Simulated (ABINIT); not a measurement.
# BP (F-43m): the gap against temperature

How much does zero-point motion change the gap of BP (F-43m)?

Program: ABINIT 10.8.3. Level of theory: DFT LDA, scalar-relativistic, plane waves, PseudoDojo norm-conserving pseudopotentials. Results are calculated unless marked as measured.

**Measured values to reproduce.**

For BP, zinc blende (metal-flux-grown single crystal, 100 K), “Thermal expansion coefficients of high thermal conducting BAs and BP materials” (2019, arxiv:1906.04101) gives, by single-crystal XRD (Mo K-alpha): lattice constant a (cubic a at 100 K) 4.5383 ± 0.0008 Å.

For BP, zinc blende (synthetic BP; powder or crystal not specified, 300 K), “Boron phosphide under pressure: in situ study by Raman scattering and X-ray diffraction” (2015, arxiv:1505.05714) gives, by Raman scattering, 514.5 nm, backscattering: Raman mode (TO at Gamma (T2), ambient spectrum) 794 cm⁻¹ [very weak band; the pressure fit in the same paper quotes about 797 cm-1].

This is a report of a sequence of runs, with most program output left out.

## (1) The structure

Symmetry: F-43m, No. 216, cubic system. Conventional cell: a = 4.538 Å, b = 4.538 Å, c = 4.538 Å, α = 90.00°, β = 90.00°, γ = 90.00°. Nearest to B lie 4 P at 1.97 Å. Nearest to P lie 4 B at 1.97 Å. Farther neighbours are not listed.

## (2) A first look

A first run with smearing and empty bands tells whether the crystal has a gap, which decides between fixed occupations and smearing later on.

probe.abi

```
# ground state
tolvrs 1.0d-08
prtden 1
prtwf 1
prtpot 1

# basis, mesh and filling
ecut 34.0
ngkpt 6 6 6
nshiftk 1
shiftk 0.0 0.0 0.0
istwfk *1
occopt 7
tsmear 0.005
nband 9
nstep 100
diemac 9.0
prtebands 0
prtgsr 0
useylm 1

# cell and atoms
acell 6.063848758 6.063848758 6.063848758
rprim 
    -0.7071067812 0.0 0.7071067812
    0.0 0.7071067812 0.7071067812
    -0.7071067812 0.7071067812 0.0
ntypat 2
znucl 5 15
natom 2
typat 1 2
xred 
    0.0 0.0 0.0
    0.25 0.25 0.25
pp_dirpath "./pseudo"
pseudos "B.upf, P.upf"
```

Run with:

```
$ OMP_NUM_THREADS=1 mpirun -n 16 abinit probe.abi > probe.log
```

Run time: 1.9 s. Hardware: 16 MPI ranks of Arm Neoverse V2, shared host; 28 s of CPU time.

Read from the output:

- volume per atom: 11.68 Å³
- pressure: -5.583 GPa
- gap on the k-mesh: 1.314 eV

A gap of 1.3 eV opens on this mesh, so the crystal is taken as an insulator; the printed pressure holds the stress of the finite basis too.

## (3) Relaxation

The harmonic expansion needs vanishing forces, and a free crystal bears no stress, so cell and atoms are brought to rest. Stress is more sensitive to the basis than forces are: the last 3 Ha under the cutoff are smoothed with ecutsm, and the cutoff is raised above that of the later runs.

relax.abi

```
# relaxation
ionmov 2
optcell 2
dilatmx 1.08
ntime 40
tolmxf 1.0d-05
tolvrs 1.0d-14
prtwf 0
prtden 0
chksymtnons 0

# basis, mesh and filling
ecut 42.0
ecutsm 3.0
ngkpt 10 10 10
nshiftk 1
shiftk 0.0 0.0 0.0
istwfk *1
occopt 1
nband 4
nstep 100
diemac 9.0
prtebands 0
prtgsr 0
useylm 1

# cell and atoms
acell 6.063848758 6.063848758 6.063848758
rprim 
    -0.7071067812 0.0 0.7071067812
    0.0 0.7071067812 0.7071067812
    -0.7071067812 0.7071067812 0.0
ntypat 2
znucl 5 15
natom 2
typat 1 2
xred 
    0.0 0.0 0.0
    0.25 0.25 0.25
pp_dirpath "./pseudo"
pseudos "B.upf, P.upf"
```

Run with:

```
$ OMP_NUM_THREADS=1 mpirun -n 16 abinit relax.abi > relax.log
```

Elapsed: 5.6 s, on 16 MPI ranks; 87 s of CPU time.

Relaxation path:

```
step  energy less that of the first step (eV)  largest force (eV/Å)  volume (Å³)
   1                                   0.0000                0.0000        23.36
   2                                  -0.0103                0.0000        22.97
   3                                  -0.0138                0.0000        22.57
   4                                  -0.0138                0.0000        22.59
```

```
conventional cell, symmetrised  before  after  change
                         a (Å)   4.538  4.487  -1.1 %
                         b (Å)   4.538  4.487  -1.1 %
                         c (Å)   4.538  4.487  -1.1 %
              volume (Å³/atom)   11.68  11.29  -3.3 %
```

The relaxed structure:

```cif
data_structure
_symmetry_space_group_name_H-M 'P 1'
_symmetry_Int_Tables_number 1
_cell_length_a 3.1729
_cell_length_b 3.1729
_cell_length_c 3.1729
_cell_angle_alpha 60.000
_cell_angle_beta 60.000
_cell_angle_gamma 60.000
_cell_volume 22.59
loop_
_atom_site_label
_atom_site_type_symbol
_atom_site_fract_x
_atom_site_fract_y
_atom_site_fract_z
_atom_site_occupancy
B1 B 0.00000 0.00000 0.00000 1
P2 P 0.25000 0.25000 0.25000 1
```

Read from the output:

| Property | Result |
| --- | --- |
| volume per atom | 11.29 Å³ |
| pressure | -0.001871 GPa |

The volume changes by -3.3 % in this run and stands -3.3 % from the first cell.

## (4) Self-consistent run for the response

First-order wavefunctions inherit every error of the ground state, hence the very tight tolvrs.

gs.abi

```
# ground state
tolvrs 1.0d-16
prtden 1
prtwf 1
prtpot 1

# basis, mesh and filling
ecut 34.0
ngkpt 12 12 12
nshiftk 1
shiftk 0.0 0.0 0.0
istwfk *1
occopt 1
nband 4
nstep 100
diemac 9.0
prtebands 0
prtgsr 0
useylm 1

# cell and atoms
acell 5.995999681 5.995999681 5.995999681
rprim 
    -0.7071067812 0.0 0.7071067812
    0.0 0.7071067812 0.7071067812
    -0.7071067812 0.7071067812 0.0
ntypat 2
znucl 5 15
natom 2
typat 1 2
xred 
    0.0 0.0 0.0
    0.25 0.25 0.25
pp_dirpath "./pseudo"
pseudos "B.upf, P.upf"
```

Run with:

```
$ OMP_NUM_THREADS=1 mpirun -n 16 abinit gs.abi > gs.log
```

The job ended after 2.3 s (16 MPI ranks; 35 s of CPU time).

Read from the output:

| Item | Value |
| --- | --- |
| pressure | -0.1742 GPa |

The cell stands at -0.17 GPa: the relaxation ran with a smoothed and higher cutoff and on another k mesh.

## (5) Empty bands

Empty bands on the ground state's density check that the gap assumed so far is there in this cell.

gap.abi

```
# empty bands on the ground state's density
iscf -2
getden_filepath "gso_DEN"
tolwfr 1.0d-12
nbdbuf 2
prtwf 0

# basis, mesh and filling
ecut 34.0
ngkpt 12 12 12
nshiftk 1
shiftk 0.0 0.0 0.0
istwfk *1
occopt 1
nband 8
nstep 100
diemac 9.0
prtebands 0
prtgsr 0
useylm 1

# cell and atoms
acell 5.995999681 5.995999681 5.995999681
rprim 
    -0.7071067812 0.0 0.7071067812
    0.0 0.7071067812 0.7071067812
    -0.7071067812 0.7071067812 0.0
ntypat 2
znucl 5 15
natom 2
typat 1 2
xred 
    0.0 0.0 0.0
    0.25 0.25 0.25
pp_dirpath "./pseudo"
pseudos "B.upf, P.upf"
```

Run with:

```
$ OMP_NUM_THREADS=1 mpirun -n 16 abinit gap.abi > gap.log
```

Wall time 2.2 s (16 MPI ranks); 32 s of CPU time.

Numbers from this step:

- gap on the k-mesh: 1.157 eV

In this cell the gap on the mesh is 1.2 eV, indirect (smallest direct 3.4 eV), so fixed occupations hold.

## (6) Linear response at Γ

The derivative of the wavefunctions by k comes first, since the response to a field is built on it; then the field and the displacements that symmetry doesn't supply are solved at q = 0.

It reads the wavefunctions written in step 4.

dfpt_gamma.abi

```
ndtset 2

# common to the responses
getwfk_filepath "gso_WFK"
kptopt 2
nqpt 1
qpt 0.0 0.0 0.0
asr 0
chneut 0

# d/dk
rfelfd1 2
rfdir1 1 1 1
iscf1 -3
tolwfr1 1.0d-20

# displacements, field
rfphon2 1
rfatpol2 1 2
rfdir2 1 1 1
rfelfd2 3
getddk2 1
tolvrs2 1.0d-10
prtwf2 0
prtpot2 1

# basis, mesh and filling
ecut 34.0
ngkpt 12 12 12
nshiftk 1
shiftk 0.0 0.0 0.0
istwfk *1
occopt 1
nband 4
nstep 100
diemac 9.0
prtebands 0
prtgsr 0
useylm 1

# cell and atoms
acell 5.995999681 5.995999681 5.995999681
rprim 
    -0.7071067812 0.0 0.7071067812
    0.0 0.7071067812 0.7071067812
    -0.7071067812 0.7071067812 0.0
ntypat 2
znucl 5 15
natom 2
typat 1 2
xred 
    0.0 0.0 0.0
    0.25 0.25 0.25
pp_dirpath "./pseudo"
pseudos "B.upf, P.upf"
```

Run with:

```
$ OMP_NUM_THREADS=1 mpirun -n 16 abinit dfpt_gamma.abi > dfpt_gamma.log
```

It took 32 s on 16 MPI ranks.

This step gave:

- miss of the charge sum rule: 0.003613 e
- largest acoustic frequency at the zone centre before the sum rule: 0.24 cm⁻¹
- highest optical zone-centre mode (no LO-TO term): 821.1 cm⁻¹
- lowest optical zone-centre mode: 821.1 cm⁻¹
- mean high-frequency dielectric constant: 9.160
- largest Born charge in size (third of the trace): 0.6444 e

Born charge (rows field, columns displacement), before the sum rule (e), principal values of the symmetric part by kind of site:

```
atom  atoms with these values      low   middle     high     mean
  B1                        1  -0.6444  -0.6444  -0.6444  -0.6444
  P2                        1   0.6408   0.6408   0.6408   0.6408
```

In full for P2:

```
0.6408 0.0000 0.0000
0.0000 0.6408 0.0000
0.0000 0.0000 0.6408
```

High-frequency dielectric tensor:

```
9.16 0.00 0.00
0.00 9.16 0.00
0.00 0.00 9.16
```

The acoustic modes at Γ come out as far as 0.2 cm⁻¹ from zero, where they should vanish, a small numerical error; the Born charges miss their sum rule by 0.0036 e, which is good.

## (7) Linear response on the mesh

Linear response treats each wavevector of the 4×4×4 mesh in the unit cell; the first-order potentials are kept for the electron-phonon matrix elements.

dfpt_q.abi

```
ndtset 7

# wavevectors
qpt1 0.25 0.0 0.0
qpt2 0.5 0.0 0.0
qpt3 0.25 0.25 0.0
qpt4 0.5 0.25 0.0
qpt5 -0.25 0.25 0.0
qpt6 0.5 0.5 0.0
qpt7 -0.25 0.5 0.25

# displacements
getwfk_filepath "gso_WFK"
getwfq_filepath "gso_WFK"
kptopt 3
nqpt 1
rfphon 1
rfatpol 1 2
rfdir 1 1 1
tolvrs 1.0d-10
prtwf 0
prtpot 1

# basis, mesh and filling
ecut 34.0
ngkpt 12 12 12
nshiftk 1
shiftk 0.0 0.0 0.0
istwfk *1
occopt 1
nband 4
nstep 100
diemac 9.0
prtebands 0
prtgsr 0
useylm 1

# cell and atoms
acell 5.995999681 5.995999681 5.995999681
rprim 
    -0.7071067812 0.0 0.7071067812
    0.0 0.7071067812 0.7071067812
    -0.7071067812 0.7071067812 0.0
ntypat 2
znucl 5 15
natom 2
typat 1 2
xred 
    0.0 0.0 0.0
    0.25 0.25 0.25
pp_dirpath "./pseudo"
pseudos "B.upf, P.upf"
```

Run with:

```
$ OMP_NUM_THREADS=1 mpirun -n 16 abinit dfpt_q.abi > dfpt_q.log
```

It took 5.2 min on 16 MPI ranks.

Read from the output:

```yaml
lowest_mode_on_the_q_mesh_acoustic_ones_at_the_zone_centre_apart: 179.0 cm⁻¹
```

Frequencies (cm⁻¹) before the sum rule at the irreducible wavevectors but Γ, which is solved apart; negative means imaginary. Frequencies by wavevector:

```
 q (fractions)  star  mode 1  mode 2  mode 3  mode 4  mode 5  mode 6
      0.25 0 0     8     179     179   352.2   794.9   794.9   810.5
       0.5 0 0     4   223.8   223.8     518   775.7   782.6   782.6
   0.25 0.25 0     6   241.2   241.2   368.1   765.8   765.8   823.5
    0.5 0.25 0    24   284.7   367.7   465.3   718.2   746.9   805.5
  -0.25 0.25 0    12     263   358.1   418.8   730.1   758.5   807.5
     0.5 0.5 0     3   312.9   312.9   536.8   729.6   729.6   804.1
-0.25 0.5 0.25     6   370.5   417.6   444.3   683.6   729.7     802
```

## (8) Dispersion

anaddb transforms the dynamical matrices to force constants, with the dipole-dipole part treated apart, and back along the path; points of the mesh come back as solved, but for the sum rule and, in polar crystals, the LO-TO term at Γ; the rest is interpolation.

anaddb.abi

```
ddb_filepath "all_DDB"
output_file "anaddb.abo"
outdata_prefix "anaddb"
ifcflag 1
ngqpt 4 4 4
nqshft 1
q1shft 0.0 0.0 0.0
asr 1
chneut 1
dipdip 1
dipquad 0
quadquad 0
enunit 0
eivec 0
nph1l 62
qph1l 
    0.0 5.0d-06 5.0d-06 1.0
    0.0 0.05 0.05 1.0
    0.0 0.1 0.1 1.0
    0.0 0.15 0.15 1.0
    0.0 0.2 0.2 1.0
    0.0 0.25 0.25 1.0
    0.0 0.3 0.3 1.0
    0.0 0.35 0.35 1.0
    0.0 0.4 0.4 1.0
    0.0 0.45 0.45 1.0
    0.0 0.5 0.5 1.0
    0.0 0.5125 0.4875 1.0
    0.0 0.525 0.475 1.0
    0.0 0.5375 0.4625 1.0
    0.0 0.55 0.45 1.0
    0.0 0.5625 0.4375 1.0
    0.0 0.575 0.425 1.0
    0.0 0.5875 0.4125 1.0
    0.0 0.6 0.4 1.0
    0.0 0.6125 0.3875 1.0
    0.0 0.625 0.375 1.0
    -0.375 0.375 0.0 1.0
    -0.3375 0.3375 0.0 1.0
    -0.3 0.3 0.0 1.0
    -0.2625 0.2625 0.0 1.0
    -0.225 0.225 0.0 1.0
    -0.1875 0.1875 0.0 1.0
    -0.15 0.15 0.0 1.0
    -0.1125 0.1125 0.0 1.0
    -0.075 0.075 0.0 1.0
    -0.0375 0.0375 0.0 1.0
    0.0 5.0d-06 0.0 1.0
    0.0 0.05 0.0 1.0
    0.0 0.1 0.0 1.0
    0.0 0.15 0.0 1.0
    0.0 0.2 0.0 1.0
    0.0 0.25 0.0 1.0
    0.0 0.3 0.0 1.0
    0.0 0.35 0.0 1.0
    0.0 0.4 0.0 1.0
    0.0 0.45 0.0 1.0
    0.0 0.5 0.0 1.0
    -0.025 0.5 0.025 1.0
    -0.05 0.5 0.05 1.0
    -0.075 0.5 0.075 1.0
    -0.1 0.5 0.1 1.0
    -0.125 0.5 0.125 1.0
    -0.15 0.5 0.15 1.0
    -0.175 0.5 0.175 1.0
    -0.2 0.5 0.2 1.0
    -0.225 0.5 0.225 1.0
    -0.25 0.5 0.25 1.0
    -0.225 0.5 0.275 1.0
    -0.2 0.5 0.3 1.0
    -0.175 0.5 0.325 1.0
    -0.15 0.5 0.35 1.0
    -0.125 0.5 0.375 1.0
    -0.1 0.5 0.4 1.0
    -0.075 0.5 0.425 1.0
    -0.05 0.5 0.45 1.0
    -0.025 0.5 0.475 1.0
    0.0 0.5 0.5 1.0
```

mrgddb.in

```
all_DDB
merged
8
dfpt_gammao_DS2_DDB
dfpt_qo_DS1_DDB
dfpt_qo_DS2_DDB
dfpt_qo_DS3_DDB
dfpt_qo_DS4_DDB
dfpt_qo_DS5_DDB
dfpt_qo_DS6_DDB
dfpt_qo_DS7_DDB
```

Run with:

```
$ mrgddb < mrgddb.in > mrgddb.log
$ OMP_NUM_THREADS=1 anaddb anaddb.abi > anaddb.log
```

Run time: 0.75 s. Hardware: 1 thread.

Numbers from this step:

```
lowest frequency on the path : 0 cm⁻¹
```

Anaddb, dipole-dipole term. Phonon branches along the path, in cm⁻¹:

```
    point  branch 1  branch 2  branch 3  branch 4  branch 5  branch 6
        Γ         0         0         0       821       821       829
  halfway       241       241       368       766       766       824
        X       313       313       537       730       730       804
  halfway       313       345       521       717       730       805
        U       310       405       480       692       734       808
jump to K       310       405       480       692       734       808
  halfway       216       285       364       772       780       806
        Γ         0         0         0       821       821       829
  halfway       179       179       352       795       795       810
        L       224       224       518       776       783       783
  halfway       289       348       481       711       754       805
        W       370       418       444       684       730       802
  halfway       341       350       506       708       730       804
        X       313       313       537       730       730       804
```

All branches are real along the path.

## (9) Sums over the zone

Sums over the zone need many more wavevectors than were solved, so the interpolation is sampled on a dense mesh.

anaddb.abi

```
ddb_filepath "all_DDB"
output_file "anaddb.abo"
outdata_prefix "anaddb"
ifcflag 1
ngqpt 4 4 4
nqshft 1
q1shft 0.0 0.0 0.0
asr 1
chneut 1
dipdip 1
dipquad 0
quadquad 0
prtdos 2
ng2qpt 17 17 17
dosdeltae 4.5563e-06
ntemper 11
temperinc 100.0
tempermin 0.0
```

Run with:

```
$ OMP_NUM_THREADS=1 anaddb anaddb.abi > anaddb.log
```

It took 2.9 s on 1 thread.

Numbers from this step:

* share of modes beyond 3i cm⁻¹ on the dense interpolated mesh: 0
* zero-point energy per atom: 102.9 meV
* heat capacity at 300 K: 14.46 J/(mol atoms K)
* vibrational entropy at 300 K: 9.841 J/(mol atoms K)

The phonon density of states has structure finer than the step of the table below, so its rows give means over 25 cm⁻¹, whole bins alone (the curve runs from -30 to 850 cm⁻¹). Peaks (cm⁻¹: height): 315.0: 0.0165, 735.0: 0.0328, 805.0: 0.125.

Tetrahedra. The phonon density of states by wavenumber; means over each step:

```
wavenumber (cm⁻¹)  phonon density of states (1/cm⁻¹/cell)
                0                                       0
               25                                  1.4e-5
               50                                  9.2e-5
               75                                  2.7e-4
              100                                  5.6e-4
              125                                  9.1e-4
              150                                 0.00149
              175                                 0.00230
              200                                 0.00372
              225                                 0.00747
              250                                 0.00990
              275                                  0.0111
              300                                  0.0137
              325                                  0.0129
              350                                 0.00913
              375                                 0.00750
              400                                 0.00738
              425                                 0.00459
              450                                  0.0104
              475                                  0.0108
              500                                 0.00476
              525                                  9.9e-4
              550                                  3.0e-6
              575                                       0
              600                                       0
              625                                       0
              650                                       0
              675                                  8.4e-4
              700                                  0.0106
              725                                  0.0183
              750                                  0.0248
              775                                  0.0184
              800                                  0.0403
              825                                 0.00685
```

Harmonic thermodynamic functions per atom, summed over the density of states scaled to three modes an atom; melting is ignored. Thermodynamic functions:

```
T (K)  F_vib (meV/atom)  S (J/mol-atom/K)  C_V (J/mol-atom/K)
    0             102.9                 0                   0
   50             102.9             0.096               0.365
  100             102.7             1.019               2.898
  200             99.66             5.027               9.325
  300             91.97             9.841               14.46
  400             79.32              14.5               17.81
  500             62.07             18.72               19.91
  600             40.69             22.47               21.24
  700             15.63             25.82               22.12
  800             -12.7             28.81               22.73
  900            -43.99             31.52               23.16
 1000            -77.95             33.97               23.49
```

At 300 K the heat capacity has reached 58 % of the Dulong-Petit value.

## (10) Modes with the sum rule

anaddb reads the merged derivatives, imposes the acoustic sum rule and charge neutrality, and adds the LO-TO term along chosen directions.

anaddb.abi

```
ddb_filepath "gamma_DDB"
output_file "anaddb.abo"
outdata_prefix "anaddb"
asr 1
chneut 1
enunit 2
eivec 1
nph1l 1
qph1l 0.0 0.0 0.0 1.0
dieflag 1
nph2l 3
qph2l 
    1.0 0.0 0.0 0.0
    0.0 0.0 1.0 0.0
    1.0 1.0 1.0 0.0
```

mrgddb.in

```
gamma_DDB
merged
2
dfpt_gammao_DS2_DDB
gso_DDB
```

Run with:

```
$ mrgddb < mrgddb.in > mrgddb.log
$ OMP_NUM_THREADS=1 anaddb anaddb.abi > anaddb.log
```

Run time: 0.52 s. Hardware: 1 thread.

Numbers from this step:

* mean static dielectric constant: 9.326
* highest mode moved by the LO-TO term: 828.6 cm⁻¹

No LO-TO term; unit eigenvectors of the mass-weighted matrix, from anaddb's displacements. Modes at Γ, with each element's share of the kinetic energy:

```
mode  frequency (cm⁻¹)  symmetry  B %  P %
   1               0.0  acoustic   26   74
   2               0.0  acoustic   26   74
   3               0.0  acoustic   26   74
   4             821.1        T2   74   26
   5             821.1        T2   74   26
   6             821.1        T2   74   26
```

Displacements in mode 6 (821.1 cm⁻¹), the largest set to 1:
```
B1   1.00  0.00  0.00
P2  -0.35  0.00  0.00
```

Trace of the oscillator strength, degenerate modes summed. Lines of the infrared spectrum (strongest = 100):

```
position (cm⁻¹)  lines merged  IR intensity, relative
            821             3                     100
```

Static dielectric tensor (ions relaxed, fixed cell):

```
9.33 0.00 0.00
0.00 9.33 0.00
0.00 0.00 9.33
```

## (11) Levels on a dense mesh

The self-energy needs states at k+q for every q of the fine mesh, and a few empty bands; the higher ones come from a Sternheimer equation.

nscf.abi

```
# bands on a dense mesh
iscf -2
getden_filepath "gso_DEN"
tolwfr 1.0d-16
nbdbuf 2
prtwf 1

# basis, mesh and filling
ecut 34.0
ngkpt 24 24 24
nshiftk 1
shiftk 0.0 0.0 0.0
istwfk *1
occopt 1
nband 12
nstep 100
diemac 9.0
prtebands 0
prtgsr 0
useylm 1

# cell and atoms
acell 5.995999681 5.995999681 5.995999681
rprim 
    -0.7071067812 0.0 0.7071067812
    0.0 0.7071067812 0.7071067812
    -0.7071067812 0.7071067812 0.0
ntypat 2
znucl 5 15
natom 2
typat 1 2
xred 
    0.0 0.0 0.0
    0.25 0.25 0.25
pp_dirpath "./pseudo"
pseudos "B.upf, P.upf"
```

Run with:

```
$ OMP_NUM_THREADS=1 mpirun -n 16 abinit nscf.abi > nscf.log
```

Run time: 7.8 s. Hardware: 16 MPI ranks.

(Continued in part 2 of 2.)

[Host names and launcher messages were left out of these logs when they were recorded.]

[Logs are printed without paths, hosts, clocks, repeated set-up lines and the standing remarks that a program may print on its own settings, such as how far it seeks lower states.]

[Hosts, paths, dates, database ids (printed as entryN), source tags and the programs' standing remarks are cut or masked in the printed files.]
